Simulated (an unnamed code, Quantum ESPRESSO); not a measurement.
# CsBr (Pm-3m): third-order response, part 3 of 3

Aim: Raman and infrared lines of CsBr (Pm-3m).

Quantum ESPRESSO 8.0 development, patched; DFT LDA, scalar-relativistic, plane waves, PseudoDojo norm-conserving pseudopotentials.

So far, mean static dielectric tensor (ions relaxed, fixed cell): step 6 (zone-centre analysis) 7.09. The relaxed cell has a = 4.138 Å (conventional setting).

The database entry behind the starting cell differs from later determinations by our own check (0.1 to 0.3 % short, probably kX units), so it need not match the best structure at ambient conditions.

### 8. Sum rules set otherwise: a sum rule for molecules or wires on a crystal

This rule also removes rotations, which suits wires and not a crystal; it is tried to see the harm.

dynmat.in reads:

```
 &input
    fildyn='g.dyn',
    asr='one-dim',
    fileig='dynmat.eig',
    lperm=.true.,
 /
```

The run is started by

```bash
$ dynmat.x -in dynmat.in > dynmat.out
```

What it wrote:

```text
[banner, memory and clock lines left out]
Program DYNMAT v.8.0dev

     Reading Dynamical Matrix from file g.dyn
     ...Force constants read
     ...epsilon and Z* read
     ...Raman cross sections read
asr rotation axis in 1D system=    3
     Acoustic Sum Rule: || Z*(ASR) - Z*(orig)|| =    1.763925E-03
     Acoustic Sum Rule: ||dyn(ASR) - dyn(orig)||=    5.043277E-02
     Message from routine dynmat:
     WARNING: the charges keep any dipole. Ignore the strengths of the modes set to zero; with q typed a rigid rotation may get a frequency
     A direction for q was not specified:TO-LO splitting will be absent

     Polarizability (A^3 units)
     multiply by 0.556859 for Clausius-Mossotti correction (not under assume_isolated = 'mt')
        13.457393    0.000000    0.000000
         0.000000   13.457393    0.000000
         0.000000    0.000000   13.457393

     IR activities are in (D/A)^2/amu units

# mode   [cm-1]    [THz]      IR
    1     -0.00   -0.0000    0.1205
    2      0.00    0.0000    0.0000
    3      0.00    0.0000    0.0002
    4      0.00    0.0000    0.7000
    5     81.71    2.4496    0.8208
    6     81.71    2.4496    0.8208

Electronic dielectric permittivity tensor (relative, adimensional)
         3.387359    0.000000    0.000000
         0.000000    3.387359    0.000000
         0.000000    0.000000    3.387359

 ... with zone-center polar mode contributions
         5.238192    1.850832    0.000000
         1.850832    5.238192    0.000000
         0.000000    0.000000    7.089024
```

The run ended normally, but on settings that are not sound.

The fault: a sum rule for molecules or wires on a crystal; 1 optical mode is projected out to zero frequency, as if it were a rotation, and the static dielectric tensor is spoilt.

For a crystal the rule has to be 'simple' or 'crystal'.

Zone-centre frequencies as printed; negative means imaginary. Modes:

```
mode  frequency (cm⁻¹)
   1                 0
   2                 0
   3                 0
   4                 0
   5             81.71
   6             81.71
```

### 9. Modes along a direction of q (1 0 0)

A longitudinal polar mode sets up a macroscopic field that stiffens it; the term hangs on the direction from which q goes to zero.

dynmat.in reads:

```
 &input
    fildyn='g.dyn',
    asr='simple',
    fileig='dynmat.eig',
    q(1)=1.0,
    q(2)=0.0,
    q(3)=0.0,
 /
```

The run is started by

```bash
$ dynmat.x -in dynmat.in > dynmat.out
```

What it wrote:

```text
[banner, memory and clock lines left out]
Program DYNMAT v.8.0dev

     Reading Dynamical Matrix from file g.dyn
     ...Force constants read
     ...epsilon and Z* read
     ...Raman cross sections read

     Polarizability (A^3 units)
     multiply by 0.556859 for Clausius-Mossotti correction (not under assume_isolated = 'mt')
        13.457393    0.000000    0.000000
         0.000000   13.457393    0.000000
         0.000000    0.000000   13.457393

     IR activities are in (D/A)^2/amu units

# mode   [cm-1]    [THz]      IR
    1     -0.00   -0.0000    0.0000
    2      0.00    0.0000    0.0000
    3      0.00    0.0000    0.0000
    4     81.71    2.4495    0.8208
    5     81.71    2.4495    0.8208
    6    118.20    3.5436    0.8208
```

Read from the output:

| Item | Value |
| --- | --- |
| highest mode moved by the LO-TO term | 118.2 cm⁻¹ |

Zone-centre frequencies as printed; negative means imaginary. Modes:

```
mode  frequency (cm⁻¹)
   1                 0
   2                 0
   3                 0
   4             81.71
   5             81.71
   6             118.2
```

The field moves one mode, from 82 to 118 cm⁻¹; the others stay.

### 10. A second program

A second program on the same cell, potentials, cutoff and meshes tests the implementation of the phonon response, not its convergence. Its field response is summed in its own way. Its k mesh is centred on Γ.

This step: DFT LDA, scalar-relativistic, plane waves, PseudoDojo norm-conserving pseudopotentials (unnamed code).

input.yaml reads:

```yaml
crystal:
  lattice:
    - [4.137623733, 0.0, 0.0]
    - [0.0, 4.137623733, 0.0]
    - [0.0, 0.0, 4.137623733]
  atoms:
    - { symbol: Cs, position: [0.0, 0.0, 0.0] }
    - { symbol: Br, position: [0.5, 0.5, 0.5] }
kpoints:
  mp_grid: { grid: [6, 6, 6] }
hamiltonian:
  xc: lda
  pseudopotentials: { kind: nc, accuracy: standard }
scf:
  occupations: { method: fixed }
output:
  eigenvalues: true
basis:
  ecutwfc: 653.073
phonons:
  method: dfpt
  dielectric: true
  rigid_motions: translations
  raman: true
```

The run is started by

```bash
$ dft run input.yaml --threads 2 --pin off --max-ram 4096MiB --backend cpu --events-out ev --progress --plain --runs-dir out
```

What it wrote:

```text
Warning: basis.ecutwfc = 653.073 eV is below the records' recommended 653.07327 eV, and the density's cutoff is lower with it unless basis.ecutrho_ratio is high enough to keep the records' density cutoff: compare with a run at a higher cutoff
Engine: dft, x86_64-unknown-linux-gnu
Pseudopotentials: kind: nc
Pseudopotential: Cs, nc, valence charge 9, recommended cutoff 653.07327 eV (normal), Cs.nc.paw (PseudoDojo's, or run here from an input of PseudoDojo's; its table is named by hamiltonian.pseudopotentials.accuracy)
Pseudopotential: Br, nc, valence charge 7, recommended cutoff 598.650497 eV (normal), Br.nc.paw (PseudoDojo's, or run here from an input of PseudoDojo's; its table is named by hamiltonian.pseudopotentials.accuracy)
Functional definition: SPW92
  exchange = slater_x
  correlation = pw_c
Crystal: 2 atoms, lattice volume = 70.836 Å³
Basis set: ecut = 653.073 eV, 2721 PW (Γ), exchange–correlation on 72×72×72 points (8 copies of the dense FFT grid, shifted against one another)
Bands: 12, of which v1, the nominal top of the filled ones, is band 8 counted from 1 (7 counted from 0)
Symmetry: 48 space group operations
k-points: 40 of 216 (irreducible under 8 space group operations, time reversal used)
Non-local potential: Cs, projectors of the file, l = 0: 2, l = 1: 2, l = 2: 2, l = 3: 2
Non-local potential: Br, projectors of the file, l = 0: 2, l = 1: 2, l = 2: 2
Initial density: superposition of atomic densities (chi_scale 0.1, normalization cell, long waves kept (reshape's long-wave potential 0.00 eV rms))
Initial wavefunctions: pseudopotential atomic-orbital guess
Functional: x = slater, c = lda
SCF iter   1: F=—  HF=-1071.454334 eV  |F-HF|=—  |Δ(HF+E_count)|=         —  Δρ=2.92e-2  dr2=1.34e0  ethr=3.10e-3  ⟨swp⟩=6.1  Hψ=2880  notcnv=0  defer=64
preconditioner: auto → none  [insulator: Δε(μ)=3.292 eV  Ē_g=11.475 eV  n_scr=6 (ndim 8)  ℏωp=16.5 eV  f_vac=0.000  ε∞_Penn≈3.1]
SCF iter   2: F=—  HF=-1070.939836 eV  |F-HF|=—  |Δ(HF+E_count)|=   5.14e-1  Δρ=7.16e-3  dr2=5.82e-2  ethr=3.10e-3  ⟨swp⟩=3.0  Hψ=1313  notcnv=0  defer=65
SCF iter   3: F=—  HF=-1070.923863 eV  |F-HF|=—  |Δ(HF+E_count)|=   1.60e-2  Δρ=2.33e-3  dr2=4.38e-3  ethr=3.64e-4  ⟨swp⟩=2.4  Hψ=1014  notcnv=0  defer=77
SCF iter   4: F=—  HF=-1070.923799 eV  |F-HF|=—  |Δ(HF+E_count)|=   6.43e-5  Δρ=4.68e-4  dr2=1.08e-4  ethr=2.74e-5  ⟨swp⟩=3.0  Hψ=882  notcnv=0  defer=78
SCF iter   5: F=—  HF=-1070.923834 eV  |F-HF|=—  |Δ(HF+E_count)|=   3.49e-5  Δρ=2.90e-5  dr2=1.17e-6  ethr=6.73e-7  ⟨swp⟩=1.6  Hψ=677  notcnv=0  defer=70
SCF iter   6: F=—  HF=-1070.923836 eV  |F-HF|=—  |Δ(HF+E_count)|=   2.46e-6  Δρ=7.74e-6  dr2=5.14e-8  ethr=7.33e-9  ⟨swp⟩=2.1  Hψ=684  notcnv=0  defer=40
SCF iter   7: F=—  HF=-1070.923836 eV  |F-HF|=—  |Δ(HF+E_count)|=   1.69e-9  Δρ=9.87e-7  dr2=9.98e-10  ethr=3.21e-10  ⟨swp⟩=2.2  Hψ=776  notcnv=0  defer=40
SCF iter   8: F=-1070.923836 eV  HF=-1070.923836 eV  |F-HF|=3.87e-11  |Δ(HF+E_count)|=  4.43e-10  Δρ=2.38e-7  dr2=5.32e-11  ethr=1.00e-12  ⟨swp⟩=12.2  Hψ=4493  notcnv=0
SCF 1 converged in 8 iterations: F = -1070.923836 eV  dr2 = 5.32e-11
DFPT response loops at Γ: preconditioner auto → none (the input reference at scf.mixing.eps_inf says where Resta's filter doesn't serve); β = 0.50; Broyden in place of MSR1
── the response to a field inside a basis, on 8×8×8 k-points: an SCF that follows is theirs, and a resumed run solves both again ──
Bands: 9, of which v1, the nominal top of the filled ones, is band 8 counted from 1 (7 counted from 0)
k-points: 20 of 512
Initial density: handed on by an earlier stage of this run
Initial wavefunctions: pseudopotential atomic-orbital guess (no wavefunctions were taken with the density)
Eigensolver: Dense (20 Hₖ)
SCF iter   1: F=—  HF=-1070.922454 eV  |F-HF|=—  |Δ(HF+E_count)|=         —  Δρ=5.42e-5  dr2=3.02e-7  ethr=1.00e-1
preconditioner: auto → none  [insulator: Δε(μ)=4.784 eV  Ē_g=10.799 eV  n_scr=6 (ndim 8)  ℏωp=16.5 eV  f_vac=0.000  ε∞_Penn≈3.3]
SCF iter   2: F=—  HF=-1070.922455 eV  |F-HF|=—  |Δ(HF+E_count)|=   4.62e-7  Δρ=2.72e-5  dr2=7.45e-8  ethr=1.89e-9
SCF iter   3: F=—  HF=-1070.922455 eV  |F-HF|=—  |Δ(HF+E_count)|=   1.59e-7  Δρ=4.72e-7  dr2=1.82e-10  ethr=4.65e-10
SCF iter   4: F=-1070.922455 eV  HF=-1070.922455 eV  |F-HF|=9.09e-12  |Δ(HF+E_count)|=  3.96e-11  Δρ=1.32e-7  dr2=1.39e-11  ethr=1.14e-12
SCF 1 converged in 4 iterations: F = -1070.922455 eV  dr2 = 1.39e-11
DFPT response loops at Γ: mixed as the last ones told, above
DFPT response loops at Γ: mixed as the last ones told, above
SCF converged after 8 iterations
Free energy (F): -1070.923836 eV
Harris-Foulkes:  -1070.923836 eV  (|F-HF|=3.87e-11)
Internal energy: -1070.923836 eV  (E = F + TS)
E sigma→0 (E₀):  -1070.923836 eV
Fermi energy:    3.820604 eV
--- Per-component energies (eV) ---
  E_band       = -45.894380
  E_kinetic    = 261.562954
  E_local      = -447.109388  (includes V_loc(G=0)·N_el)
  E_nonlocal   = 154.703348
  E_hartree    = 106.873627
  E_xc         = -329.300652
  E_vxc        = -228.798583  (∫ρ·V_xc dr)
  E_ewald      = -817.653725
  E_smearing   = -0.000000  (= −TS)
  E_closure    = 0.000000  (closes the sum)
  Σ components = -1070.923836   (vs F -1070.923836, Δ=0.00e0)
--- Band table (eV; the first three rows and the last of 40) ---
  k-point 0: bands = [... 4 lower, -2.3545, 3.8206, 3.8206, 3.8206, 8.3516, 8.3516, 8.3779, 13.2081]
  k-point 1: bands = [... 4 lower, -2.3139, 3.2931, 3.7413, 3.7413, 8.5476, 9.0647, 9.1518, 13.0064]
  k-point 2: bands = [... 4 lower, -2.2295, 2.4920, 3.5763, 3.5763, 9.0795, 10.5849, 10.7820, 12.5344]
  k-point 39: bands = [... 4 lower, -2.8977, 2.2834, 2.2834, 2.2834, 12.5253, 12.5253, 12.5253, 13.2462]
--- Phonons (Γ-DFPT): 2 representative perturbations + reference, on 40 of 216 k-points (Σ response iterations 6) ---
  k mesh reduced under 8 symmetry operations, with k and −k counted as one. Each operation leaves every solved perturbation unchanged. A smaller set is not considered because the run solves the response to a homogeneous field
  ASR residual: 2.357e-4 → 0.000e0 eV/Å²; symmetrization residual: 2.625e-6 eV/Å²
  ASR residual per site (eV/Å²): 2.36e-4 1.92e-4
  Γ frequencies (cm⁻¹): 0.00 0.00 0.00 81.70 81.70 81.70
  ε∞ (high-frequency dielectric tensor):
        3.384593     0.000000     0.000000
        0.000000     3.384593     0.000000
        0.000000     0.000000     3.384593
  ε⁰ (static dielectric tensor: ions relaxed, cell fixed):
        7.081824    -0.000000     0.000000
       -0.000000     7.081824    -0.000000
        0.000000    -0.000000     7.081824
  ε⁰ − ε∞ (ionic part):
        3.697231    -0.000000     0.000000
       -0.000000     3.697231    -0.000000
        0.000000    -0.000000     3.697231
  softest optical mode at Γ: 81.70 cm⁻¹; the repairs (sum rule, projections) moved no ω² at Γ by more than (0.84 cm⁻¹)²
  Born effective charges Z* (e; rows j = field, columns β = displacement):
    site 0:
         1.33152   -0.00000    0.00000
        -0.00000    1.33152    0.00000
         0.00000   -0.00000    1.33152
    site 1:
        -1.33152    0.00000    0.00000
         0.00000   -1.33152    0.00000
        -0.00000    0.00000   -1.33152
  Z* charge neutrality: 2.284e-4 e pre-enforcement
  solved inside a basis spanned on kpoints, on 8×8×8 k-points: ε∞ is read to err by 7.5e-3, Z* by 9.7e-3 e (field_mesh: kpoints solves on kpoints); Z* is corrected for what the basis lacks
  Raman tensors (in the event stream and the table raman_tensors.tsv): an entry may err by 2.2e-3 Å², one of the second-order susceptibility by 2.3e-20 pm/V (basis, points and sum rule); their sum over the sites missed zero by 2.103e-20 Å² ahead of its enforcement
  optical modes at Γ without the LO–TO term, one row a degenerate level:
      ω (cm⁻¹)  modes    IR ((D/Å)²/amu)  static Raman (Å⁴/amu)  depolarisation
         81.70      3             2.4590                 0.0000               —
  optical modes at Γ + LO–TO along q̂ = [1.0000, 0.0000, 0.0000]:
      ω (cm⁻¹)  modes    IR ((D/Å)²/amu)  static Raman (Å⁴/amu)  depolarisation
         81.70      2             1.6393                 0.0000               —
        118.18      1             0.8197                 0.0000               —
  optical modes at Γ + LO–TO along q̂ = [0.0000, 1.0000, 0.0000]:
      ω (cm⁻¹)  modes    IR ((D/Å)²/amu)  static Raman (Å⁴/amu)  depolarisation
         81.70      2             1.6393                 0.0000               —
        118.18      1             0.8197                 0.0000               —
  optical modes at Γ + LO–TO along q̂ = [0.0000, 0.0000, 1.0000]:
      ω (cm⁻¹)  modes    IR ((D/Å)²/amu)  static Raman (Å⁴/amu)  depolarisation
         81.70      2             1.6393                 0.0000               —
        118.18      1             0.8197                 0.0000               —
```

Wall time 46 s (2 threads); peak memory 0.67 GiB.

Read from the output:

```
sum-rule residual before enforcement             : 2.36e-4 eV/Å²
miss of the charge sum rule                      : 2.28e-4 e
estimated error of the dielectric tensor         : 0.007494
estimated error of the Born charges              : 0.009696 e
highest optical zone-centre mode (no LO-TO term) : 81.7 cm⁻¹
lowest optical zone-centre mode                  : 81.7 cm⁻¹
mean high-frequency dielectric constant          : 3.385
largest Born charge in size (third of the trace) : 1.331 e
mean static dielectric constant                  : 7.082
```

Transverse modes. Infrared lines, with heights relative to the strongest:

```
position (cm⁻¹)  label  IR intensity ((D/Å)²/amu), degenerate modes summed, relative
             82    T1u                                                           100
```

### 11. Side by side: QE PseudoDojo and the unnamed code, PseudoDojo

Numbers from this step:

| Property | Result |
| --- | --- |
| root-mean-square difference | 0.01 cm⁻¹ |
| largest difference | 0.01 cm⁻¹ |

Frequencies side by side, by row:

```
q (reciprocal lattice)  mode  QE PseudoDojo (cm⁻¹)  unnamed, PseudoDojo (cm⁻¹)
                 0 0 0     1                     0                          0
                 0 0 0     2                     0                          0
                 0 0 0     3                     0                          0
                 0 0 0     4                 81.71                       81.7
                 0 0 0     5                 81.71                       81.7
                 0 0 0     6                 81.71                       81.7
```

The two runs side by side. Further quantities:

```
                                                                               quantity  QE PseudoDojo  unnamed, PseudoDojo
                                                                                mean ε∞          3.387               3.385
largest Born charge in size (e; the first before, the second after the charge sum rule)          1.333               1.331
                                                       summed IR intensity ((D/Å)²/amu)          2.462               2.459
```

At the zone centre the largest difference (acoustic modes at Γ apart) is 0.01 % of the highest mode.

### 12. Outcome

- space group after relaxation: Pm-3m
- volume per atom: 35.4 Å³
- gap on the k-mesh: 4.53 eV
- highest optical zone-centre mode (no LO-TO term): 81.7 cm⁻¹
- highest mode moved by the LO-TO term: 118.2 cm⁻¹
- mean high-frequency dielectric constant: 3.39
- largest Born charge in size (third of the trace): 1.33 e
- mean static dielectric constant: 7.09
- imaginary optical modes at the zone centre (no q mesh in this session): none
- largest difference from the unnamed code, PseudoDojo: 0.01 cm⁻¹

What this shows: No mode is Raman active in this structure; the strongest infrared line lies at 82 cm⁻¹. At the LDA level the optical modes of CsBr (Pm-3m) at the zone centre (no LO-TO term) lie at 82 cm⁻¹. Along the directions run, the highest mode that the macroscopic field moves lies at 118 cm⁻¹. Lattice motion raises the mean dielectric constant from 3.387 to 7.089. The Born charge of Br is -1.333 e against a formal charge of -1, somewhat above it. The Lyddane-Sachs-Teller relation holds: (ωLO/ωTO)² is 2.09 and ε₀/ε∞ is 2.09. QE PseudoDojo and the unnamed code, PseudoDojo agree to 0.01 cm⁻¹ (0.01 % of the highest mode compared) on all solved modes but the acoustic ones at Γ, without the LO-TO term. These are harmonic frequencies at zero temperature: anharmonic shifts and linewidths and thermal expansion are left out. Spin-orbit coupling is left out, which can matter for the heavy elements here. The build is a development version in which the Raman tensors of release 7.5 are mended; dynmat.x leaves out the electro-optic term of LO lines.

[Host names and launcher messages were left out of these logs when they were recorded.]

[Logs are printed without paths, hosts, clocks, repeated set-up lines and the standing remarks that a program may print on its own settings, such as how far it seeks lower states.]

[Hosts, paths, dates, database ids (printed as entryN), source tags and the programs' standing remarks are cut or masked in the printed files.]
